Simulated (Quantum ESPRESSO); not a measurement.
# CaF2 (Fluorite): zone-centre phonons, part 3 of 5

Aim: the zone-centre modes of CaF2 (Fluorite).

Quantum ESPRESSO 7.5; DFT PBE, scalar-relativistic, plane waves, GBRV ultrasoft pseudopotentials.

So far. Step 5 (Zone-centre response): The acoustic modes at Γ come out as far as 3.1 cm⁻¹ from zero, where they should vanish, a small numerical error; the Born charges miss their sum rule by 0.0035 e, which is good. Step 6 (Zone-centre analysis): The rule moves no optical mode by more than 0.1 cm⁻¹.

**7. A frozen mode**

The atoms are moved along one mode, by 0.015 Å at most in any Cartesian component, and the restoring forces give its frequency without the response code: a check of the response kernel of this functional.

Input file frozen.in:

```
&CONTROL
  calculation = 'scf'
  prefix      = 'x'
  outdir      = './tmp'
  pseudo_dir  = './pseudo'
  tprnfor     = .true.
/
&SYSTEM
  ibrav       = 0
  nat         = 3
  ntyp        = 2
  ecutwfc     = 55.0
  ecutrho     = 440.0
  occupations = 'fixed'
  nbnd        = 14
/
&ELECTRONS
  conv_thr         = 1.0d-11
  mixing_beta      = 0.7
  electron_maxstep = 100
/
ATOMIC_SPECIES
 Ca     40.0780  Ca.upf
 F      18.9984  F.upf
CELL_PARAMETERS angstrom
    -2.754689231    0.000000000    2.754689231
     0.000000000    2.754689231    2.754689231
    -2.754689231    2.754689231    0.000000000
ATOMIC_POSITIONS crystal
 Ca     0.000000000   0.000000000   0.000000000
 F      0.749710337   0.750289663   0.755155597
 F      0.250289663   0.249710337   0.244844403
K_POINTS automatic
 8 8 8 0 0 0
```

Run with:

```bash
OMP_NUM_THREADS=1 mpirun -n 4 pw.x -nk 4 -in frozen.in > frozen.out
```

What it wrote:

```text
[banner, memory and clock lines left out]
Program PWSCF v.7.5

     Message from routine setup:
     using ibrav=0 with symmetry is DISCOURAGED, use correct ibrav instead

     G-vector sticks info

     bravais-lattice index     =            0
     lattice parameter (alat)  =       7.3618  a.u.
     unit-cell volume          =     282.1269 (a.u.)^3
     number of atoms/cell      =            3
     number of atomic types    =            2
     number of electrons       =        24.00
     number of Kohn-Sham states=           14
     kinetic-energy cutoff     =      55.0000  Ry
     charge density cutoff     =     440.0000  Ry
     scf convergence threshold =      1.0E-11
     mixing beta               =       0.7000
     number of iterations used =            8  plain     mixing
     Exchange-correlation=  SLA  PW   PBX  PBC
                           (   1   4   3   4   0   0   0)

     celldm(1)=   7.361842  celldm(2)=   0.000000  celldm(3)=   0.000000
     celldm(4)=   0.000000  celldm(5)=   0.000000  celldm(6)=   0.000000

     crystal axes: (cart. coord. in units of alat)
               a(1) = (  -0.707107   0.000000   0.707107 )
               a(2) = (   0.000000   0.707107   0.707107 )
               a(3) = (  -0.707107   0.707107   0.000000 )

     reciprocal axes: (cart. coord. in units 2 pi/alat)
               b(1) = ( -0.707107 -0.707107  0.707107 )
               b(2) = (  0.707107  0.707107  0.707107 )
               b(3) = ( -0.707107  0.707107 -0.707107 )

     PseudoPot. # 1 for Ca read from file:
     ./pseudo/Ca.upf
     Pseudo is Ultrasoft + core correction, Zval = 10.0
     Using radial grid of  845 points,  6 beta functions with:
                l(1) =   0
                l(2) =   0
                l(3) =   1
                l(4) =   1
                l(5) =   2
                l(6) =   2
     Q(r) pseudized with  8 coefficients,  rinner =    1.500   1.500   1.500
                                                       1.500   1.500

     PseudoPot. # 2 for F  read from file:
     ./pseudo/F.upf
     Pseudo is Ultrasoft, Zval =  7.0
     Using radial grid of  799 points,  4 beta functions with:
                l(1) =   0
                l(2) =   0
                l(3) =   1
                l(4) =   1
     Q(r) pseudized with  8 coefficients,  rinner =    0.950   0.950   0.950

     atomic species   valence    mass     pseudopotential
     Ca               10.00    40.07800     Ca( 1.00)
     F                 7.00    18.99840     F ( 1.00)

      2 Sym. Ops., with inversion, found

   Cartesian axes

     site n.     atom                  positions (alat units)
         1        Ca     tau(   1) = (   0.0000000   0.0000000   0.0000000  )
         2        F      tau(   2) = (  -1.0641009   1.0645106   1.0606602  )
         3        F      tau(   3) = (  -0.3501127   0.3497030   0.3535534  )

     number of k points=   260

     Number of k-points >= 100: set verbosity='high' to print them.

     Dense  grid:    44039 G-vectors     FFT dimensions: (  50,  50,  50)

     Smooth grid:    15593 G-vectors     FFT dimensions: (  36,  36,  36)

     Check: negative core charge=   -0.000002

     Initial potential from superposition of free atoms

     starting charge      23.9945, renormalised to      24.0000
     Starting wfcs are   18 randomized atomic wfcs

     per-process dynamical memory:    58.7 Mb

     Self-consistent Calculation

     iteration #  1     ecut=    55.00 Ry     beta= 0.70
     Davidson diagonalization with overlap
     ethr =  1.00E-02,  avg # of iterations =  2.0

     total energy              =    -172.55388794 Ry
     estimated scf accuracy    <       0.34938766 Ry

     iteration #  2     ecut=    55.00 Ry     beta= 0.70
     Davidson diagonalization with overlap
     ethr =  1.46E-03,  avg # of iterations =  3.0

     total energy              =    -172.63042742 Ry
     estimated scf accuracy    <       0.38587281 Ry

     iteration #  3     ecut=    55.00 Ry     beta= 0.70
     Davidson diagonalization with overlap
     ethr =  1.46E-03,  avg # of iterations =  2.0

     total energy              =    -172.70798882 Ry
     estimated scf accuracy    <       0.00198677 Ry

     iteration #  4     ecut=    55.00 Ry     beta= 0.70
     Davidson diagonalization with overlap
     ethr =  8.28E-06,  avg # of iterations =  5.4

     total energy              =    -172.70926712 Ry
     estimated scf accuracy    <       0.00263814 Ry

     iteration #  5     ecut=    55.00 Ry     beta= 0.70
     Davidson diagonalization with overlap
     ethr =  8.28E-06,  avg # of iterations =  2.1

     total energy              =    -172.70973101 Ry
     estimated scf accuracy    <       0.00002118 Ry

     iteration #  6     ecut=    55.00 Ry     beta= 0.70
     Davidson diagonalization with overlap
     ethr =  8.82E-08,  avg # of iterations =  5.9

     total energy              =    -172.70974807 Ry
     estimated scf accuracy    <       0.00002185 Ry

     iteration #  7     ecut=    55.00 Ry     beta= 0.70
     Davidson diagonalization with overlap
     ethr =  8.82E-08,  avg # of iterations =  2.0

     total energy              =    -172.70975213 Ry
     estimated scf accuracy    <       0.00000019 Ry

     iteration #  8     ecut=    55.00 Ry     beta= 0.70
     Davidson diagonalization with overlap
     ethr =  7.80E-10,  avg # of iterations =  4.0

     total energy              =    -172.70975220 Ry
     estimated scf accuracy    <       0.00000007 Ry

     iteration #  9     ecut=    55.00 Ry     beta= 0.70
     Davidson diagonalization with overlap
     ethr =  3.02E-10,  avg # of iterations =  2.0

     total energy              =    -172.70975221 Ry
     estimated scf accuracy    <          8.0E-11 Ry

     iteration # 10     ecut=    55.00 Ry     beta= 0.70
     Davidson diagonalization with overlap
     ethr =  3.34E-13,  avg # of iterations =  5.2

     total energy              =    -172.70975221 Ry
     estimated scf accuracy    <          1.1E-09 Ry

     iteration # 11     ecut=    55.00 Ry     beta= 0.70
     Davidson diagonalization with overlap
     ethr =  3.34E-13,  avg # of iterations =  3.8

     total energy              =    -172.70975221 Ry
     estimated scf accuracy    <          2.3E-11 Ry

     iteration # 12     ecut=    55.00 Ry     beta= 0.70
     Davidson diagonalization with overlap
     ethr =  1.00E-13,  avg # of iterations =  2.0

     End of self-consistent calculation

     Number of k-points >= 100: set verbosity='high' to print the bands.

     highest occupied, lowest unoccupied level (ev):     3.1244   10.2583

!    total energy              =    -172.70975221 Ry
     estimated scf accuracy    <          1.6E-13 Ry

     The total energy is the sum of the following terms:
     one-electron contribution =     -69.91040323 Ry
     hartree contribution      =      47.05260020 Ry
     xc contribution           =     -30.83957962 Ry
     ewald contribution        =    -119.01236956 Ry

     convergence has been achieved in  12 iterations

     Forces acting on atoms (cartesian axes, Ry/au):

     atom    1 type  1   force =     0.00000000    0.00000000    0.00000000
     atom    2 type  2   force =     0.00341380   -0.00382124   -0.00009017
     atom    3 type  2   force =    -0.00341380    0.00382124    0.00009017

     Total force =     0.007248     Total SCF correction =     0.000000

     XML data file, charge density, pseudopotentials, collected wavefunctions
```

It took 35 s on 4 MPI ranks of Arm Neoverse V2, shared host; 2.4 min of CPU time.

This step gave:

- gap on the k-mesh: 7.134 eV
- frequency from the forces: 306.2 cm⁻¹
- frequency from linear response: 306 cm⁻¹

The forces give 306.2 cm⁻¹ against 306.0 cm⁻¹ from linear response after the sum rule.

**8. Check by a frozen phonon**

The atoms are moved along one mode, by 0.015 Å at most in any Cartesian component, and the restoring forces give its frequency without the response code: a check of the response kernel of this functional.

frozen.in: that of step 7 with these lines changed.

```diff
@@ -29,5 +29,5 @@
 ATOMIC_POSITIONS crystal
- Ca     0.000000000   0.000000000   0.000000000
- F      0.749710337   0.750289663   0.755155597
- F      0.250289663   0.249710337   0.244844403
+ Ca     0.002581282   0.002581282  -0.002581282
+ F      0.747277370   0.747277370   0.752722630
+ F      0.247277370   0.247277370   0.252722630
 K_POINTS automatic
```

What it wrote:

```text
[banners, grids, parts of the stress and lines that vanish by symmetry left out]
[banner, memory and clock lines left out]
Program PWSCF v.7.5

     Message from routine setup:
     using ibrav=0 with symmetry is DISCOURAGED, use correct ibrav instead

     G-vector sticks info

     bravais-lattice index     =            0
     lattice parameter (alat)  =       7.3618  a.u.
     unit-cell volume          =     282.1269 (a.u.)^3
     number of atoms/cell      =            3
     number of atomic types    =            2
     number of electrons       =        24.00
     number of Kohn-Sham states=           14
     kinetic-energy cutoff     =      55.0000  Ry
     charge density cutoff     =     440.0000  Ry
     scf convergence threshold =      1.0E-11
     mixing beta               =       0.7000
     number of iterations used =            8  plain     mixing
     Exchange-correlation=  SLA  PW   PBX  PBC
                           (   1   4   3   4   0   0   0)

     celldm(1)=   7.361842  celldm(2)=   0.000000  celldm(3)=   0.000000
     celldm(4)=   0.000000  celldm(5)=   0.000000  celldm(6)=   0.000000

     crystal axes: (cart. coord. in units of alat)
               a(1) = (  -0.707107   0.000000   0.707107 )
               a(2) = (   0.000000   0.707107   0.707107 )
               a(3) = (  -0.707107   0.707107   0.000000 )

     reciprocal axes: (cart. coord. in units 2 pi/alat)
               b(1) = ( -0.707107 -0.707107  0.707107 )
               b(2) = (  0.707107  0.707107  0.707107 )
               b(3) = ( -0.707107  0.707107 -0.707107 )

     PseudoPot. # 1 for Ca read from file:
     ./pseudo/Ca.upf
     Pseudo is Ultrasoft + core correction, Zval = 10.0
     Using radial grid of  845 points,  6 beta functions with:
                l(1) =   0
                l(2) =   0
                l(3) =   1
                l(4) =   1
                l(5) =   2
                l(6) =   2
     Q(r) pseudized with  8 coefficients,  rinner =    1.500   1.500   1.500
                                                       1.500   1.500

     PseudoPot. # 2 for F  read from file:
     ./pseudo/F.upf
     Pseudo is Ultrasoft, Zval =  7.0
     Using radial grid of  799 points,  4 beta functions with:
                l(1) =   0
                l(2) =   0
                l(3) =   1
                l(4) =   1
     Q(r) pseudized with  8 coefficients,  rinner =    0.950   0.950   0.950

     atomic species   valence    mass     pseudopotential
     Ca               10.00    40.07800     Ca( 1.00)
     F                 7.00    18.99840     F ( 1.00)

      8 Sym. Ops. (no inversion) found

   Cartesian axes

     site n.     atom                  positions (alat units)
         1        Ca     tau(   1) = (  -0.0000000   0.0000000   0.0036505  )
         2        F      tau(   2) = (  -1.0606602   1.0606602   1.0568098  )
         3        F      tau(   3) = (  -0.3535534   0.3535534   0.3497030  )

     number of k points=    59
                       cart. coord. in units 2pi/alat
        k(    1) = (   0.0000000   0.0000000   0.0000000), wk =   0.0039062
        k(    2) = (  -0.0883883   0.0883883  -0.0883883), wk =   0.0312500
        k(    3) = (  -0.1767767   0.1767767  -0.1767767), wk =   0.0312500
        [... further k-points left out ...]

     Dense  grid:    44039 G-vectors     FFT dimensions: (  50,  50,  50)

     Smooth grid:    15593 G-vectors     FFT dimensions: (  36,  36,  36)

     Check: negative core charge=   -0.000002

     Initial potential from superposition of free atoms

     starting charge      23.9945, renormalised to      24.0000
     Starting wfcs are   18 randomized atomic wfcs

     per-process dynamical memory:    37.7 Mb

     Self-consistent Calculation

     iteration #  1     ecut=    55.00 Ry     beta= 0.70
     Davidson diagonalization with overlap
     ethr =  1.00E-02,  avg # of iterations =  2.0

     total energy              =    -172.55395100 Ry
     estimated scf accuracy    <       0.34936834 Ry

     iteration #  2     ecut=    55.00 Ry     beta= 0.70
     Davidson diagonalization with overlap
     ethr =  1.46E-03,  avg # of iterations =  3.0

     total energy              =    -172.63048650 Ry
     estimated scf accuracy    <       0.38595398 Ry

     iteration #  3     ecut=    55.00 Ry     beta= 0.70
     Davidson diagonalization with overlap
     ethr =  1.46E-03,  avg # of iterations =  2.0

     total energy              =    -172.70805967 Ry
     estimated scf accuracy    <       0.00198655 Ry

     iteration #  4     ecut=    55.00 Ry     beta= 0.70
     Davidson diagonalization with overlap
     ethr =  8.28E-06,  avg # of iterations =  5.2

     total energy              =    -172.70933944 Ry
     estimated scf accuracy    <       0.00264434 Ry

     iteration #  5     ecut=    55.00 Ry     beta= 0.70
     Davidson diagonalization with overlap
     ethr =  8.28E-06,  avg # of iterations =  2.2

     total energy              =    -172.70980836 Ry
     estimated scf accuracy    <       0.00002004 Ry

     iteration #  6     ecut=    55.00 Ry     beta= 0.70
     Davidson diagonalization with overlap
     ethr =  8.35E-08,  avg # of iterations =  5.5

     total energy              =    -172.70982493 Ry
     estimated scf accuracy    <       0.00002068 Ry

     iteration #  7     ecut=    55.00 Ry     beta= 0.70
     Davidson diagonalization with overlap
     ethr =  8.35E-08,  avg # of iterations =  2.0

     total energy              =    -172.70982879 Ry
     estimated scf accuracy    <       0.00000018 Ry

     iteration #  8     ecut=    55.00 Ry     beta= 0.70
     Davidson diagonalization with overlap
     ethr =  7.41E-10,  avg # of iterations =  4.0

     total energy              =    -172.70982887 Ry
     estimated scf accuracy    <       0.00000004 Ry

     iteration #  9     ecut=    55.00 Ry     beta= 0.70
     Davidson diagonalization with overlap
     ethr =  1.83E-10,  avg # of iterations =  1.8

     total energy              =    -172.70982887 Ry
     estimated scf accuracy    <          9.3E-09 Ry

     iteration # 10     ecut=    55.00 Ry     beta= 0.70
     Davidson diagonalization with overlap
     ethr =  3.87E-11,  avg # of iterations =  2.7

     total energy              =    -172.70982888 Ry
     estimated scf accuracy    <          3.5E-10 Ry

     iteration # 11     ecut=    55.00 Ry     beta= 0.70
     Davidson diagonalization with overlap
     ethr =  1.45E-12,  avg # of iterations =  2.6

     total energy              =    -172.70982888 Ry
     estimated scf accuracy    <          2.7E-10 Ry

     iteration # 12     ecut=    55.00 Ry     beta= 0.70
     Davidson diagonalization with overlap
     ethr =  1.14E-12,  avg # of iterations =  2.3

     End of self-consistent calculation

          k = 0.0000 0.0000 0.0000 (  1917 PWs)   bands (ev):

   -33.0485 -16.7443 -16.0139 -13.9820 -13.9820 -13.9811   1.0981   1.0982
     1.0982   2.8699   2.8709   2.8709  10.2598  12.1917

          k =-0.0884 0.0884-0.0884 (  1946 PWs)   bands (ev):

   -33.0443 -16.7824 -16.0509 -13.9874 -13.9874 -13.9149   1.1623   1.1651
     1.2196   2.6957   2.8018   2.8021  10.6542  12.2204

     [... levels at further k-points left out ...]

     highest occupied, lowest unoccupied level (ev):     3.1240   10.2598

!    total energy              =    -172.70982888 Ry
     estimated scf accuracy    <          4.6E-12 Ry

     The total energy is the sum of the following terms:
     one-electron contribution =     -69.90787840 Ry
     hartree contribution      =      47.05098032 Ry
     xc contribution           =     -30.83968877 Ry
     ewald contribution        =    -119.01324202 Ry

     convergence has been achieved in  12 iterations

     Forces acting on atoms (cartesian axes, Ry/au):

     atom    1 type  1   force =     0.00000000    0.00000000   -0.00427734
     atom    2 type  2   force =     0.00000000    0.00000000    0.00213867
     atom    3 type  2   force =     0.00000000    0.00000000    0.00213867

     Total force =     0.005239     Total SCF correction =     0.000000

     XML data file, charge density, pseudopotentials, collected wavefunctions
```

It took 9.3 s on 4 MPI ranks.

Read from the output:

| Item | Value |
| --- | --- |
| gap on the k-mesh | 7.136 eV |
| frequency from the forces | 229.1 cm⁻¹ |
| frequency from linear response | 229 cm⁻¹ |

The forces give 229.1 cm⁻¹ against 229.0 cm⁻¹ from linear response after the sum rule.

**9. The LO-TO splitting (1 0 0)**

A longitudinal polar mode sets up a macroscopic field that stiffens it; the term hangs on the direction from which q goes to zero.

Input file dynmat.in:

```
&INPUT
  fildyn = 'g.dyn'
  asr    = 'simple'
  fileig = 'dynmat.eig'
  q(1)   = 1.0
  q(2)   = 0.0
  q(3)   = 0.0
/
```

Run with:

```bash
dynmat.x -in dynmat.in > dynmat.out
```

What it wrote:

```text
[banner, memory and clock lines left out]
Program DYNMAT v.7.5

     Reading Dynamical Matrix from file g.dyn
     ...Force constants read
     ...epsilon and Z* read

     Polarizability (A^3 units)
     multiply by 0.704943 for Clausius-Mossotti correction
         4.177452    0.000000    0.000000
         0.000000    4.177452   -0.000000
         0.000000   -0.000000    4.177452

     IR activities are in (D/A)^2/amu units

# mode   [cm-1]    [THz]      IR
    1     -0.00   -0.0000    0.0000
    2     -0.00   -0.0000    0.0000
    3     -0.00   -0.0000    0.0000
    4    228.98    6.8647    6.5904
    5    228.98    6.8647    6.5904
    6    306.05    9.1753    0.0000
    7    306.05    9.1753    0.0000
    8    306.05    9.1753    0.0000
    9    448.87   13.4568    6.5904

[end of the log left out, with the tail of the file of modes that dynmat.x writes under the same name]
```

The job ended after 0.47 s (1 thread).

This step gave:

```yaml
highest_mode_moved_by_the_lo_to_term: 448.9 cm⁻¹
```

Zone-centre frequencies as printed; negative means imaginary. Modes:

| mode | frequency (cm⁻¹) |
| --- | --- |
| 1 | 0 |
| 2 | 0 |
| 3 | 0 |
| 4 | 229 |
| 5 | 229 |
| 6 | 306.1 |
| 7 | 306.1 |
| 8 | 306.1 |
| 9 | 448.9 |

The field moves one mode, from 229 to 449 cm⁻¹; the others stay.

**10. Self-consistent run for the response, volume × 0.94**

Bonds stiffen under compression, so frequencies follow the volume; the atoms are not relaxed anew.

Input file scf.in:

```
&CONTROL
  calculation = 'scf'
  prefix      = 'x'
  outdir      = './tmp'
  pseudo_dir  = './pseudo'
  tprnfor     = .true.
  tstress     = .true.
/
&SYSTEM
  ibrav       = 0
  nat         = 3
  ntyp        = 2
  ecutwfc     = 55.0
  ecutrho     = 440.0
  occupations = 'fixed'
  nbnd        = 14
/
&ELECTRONS
  conv_thr         = 1.0d-12
  mixing_beta      = 0.7
  electron_maxstep = 100
/
ATOMIC_SPECIES
 Ca     40.0780  Ca.upf
 F      18.9984  F.upf
CELL_PARAMETERS angstrom
    -2.698455305    0.000000000    2.698455305
     0.000000000    2.698455305    2.698455305
    -2.698455305    2.698455305    0.000000000
ATOMIC_POSITIONS crystal
 Ca     0.000000000   0.000000000   0.000000000
 F      0.750000000   0.750000000   0.750000000
 F      0.250000000   0.250000000   0.250000000
K_POINTS automatic
 8 8 8 0 0 0
```

Run with:

```bash
OMP_NUM_THREADS=1 mpirun -n 4 pw.x -nk 4 -in scf.in > scf.out
```

What it wrote:

```text
[banners, grids, parts of the stress and lines that vanish by symmetry left out]
[banner, memory and clock lines left out]
Program PWSCF v.7.5

[...]
kinetic-energy cutoff     =      55.0000  Ry
     charge density cutoff     =     440.0000  Ry
     scf convergence threshold =      1.0E-12
[...]
Exchange-correlation=  SLA  PW   PBX  PBC
                           (   1   4   3   4   0   0   0)
[...]
48 Sym. Ops., with inversion, found
[...]
number of k points=    29
[...]
End of self-consistent calculation
[...]
highest occupied, lowest unoccupied level (ev):     3.7264   11.2339
!    total energy              =    -172.70692452 Ry
[...]
convergence has been achieved in  13 iterations
[...]
atom    1 type  1   force =     0.00000000    0.00000000    0.00000000
     atom    2 type  2   force =     0.00000000    0.00000000   -0.00000000
     atom    3 type  2   force =    -0.00000000   -0.00000000    0.00000000
     Total force =     0.000000     Total SCF correction =     0.000000
[...]
total   stress  (Ry/bohr**3)                   (kbar)     P=       55.17
[...]
XML data file, charge density, pseudopotentials, collected wavefunctions
```

Wall time 6.5 s (4 MPI ranks).

Numbers from this step:

| Property | Result |
| --- | --- |
| volume per atom | 13.10 Å³ |
| pressure | 5.517 GPa |
| gap on the k-mesh | 7.508 eV |

(Part 3 of 5 ends here.)

[Host names and launcher messages were left out of these logs when they were recorded.]

[Logs are printed without paths, hosts, clocks, repeated set-up lines and the standing remarks that a program may print on its own settings, such as how far it seeks lower states.]

[Hosts, paths, dates, database ids (printed as entryN), source tags and the programs' standing remarks are cut or masked in the printed files.]
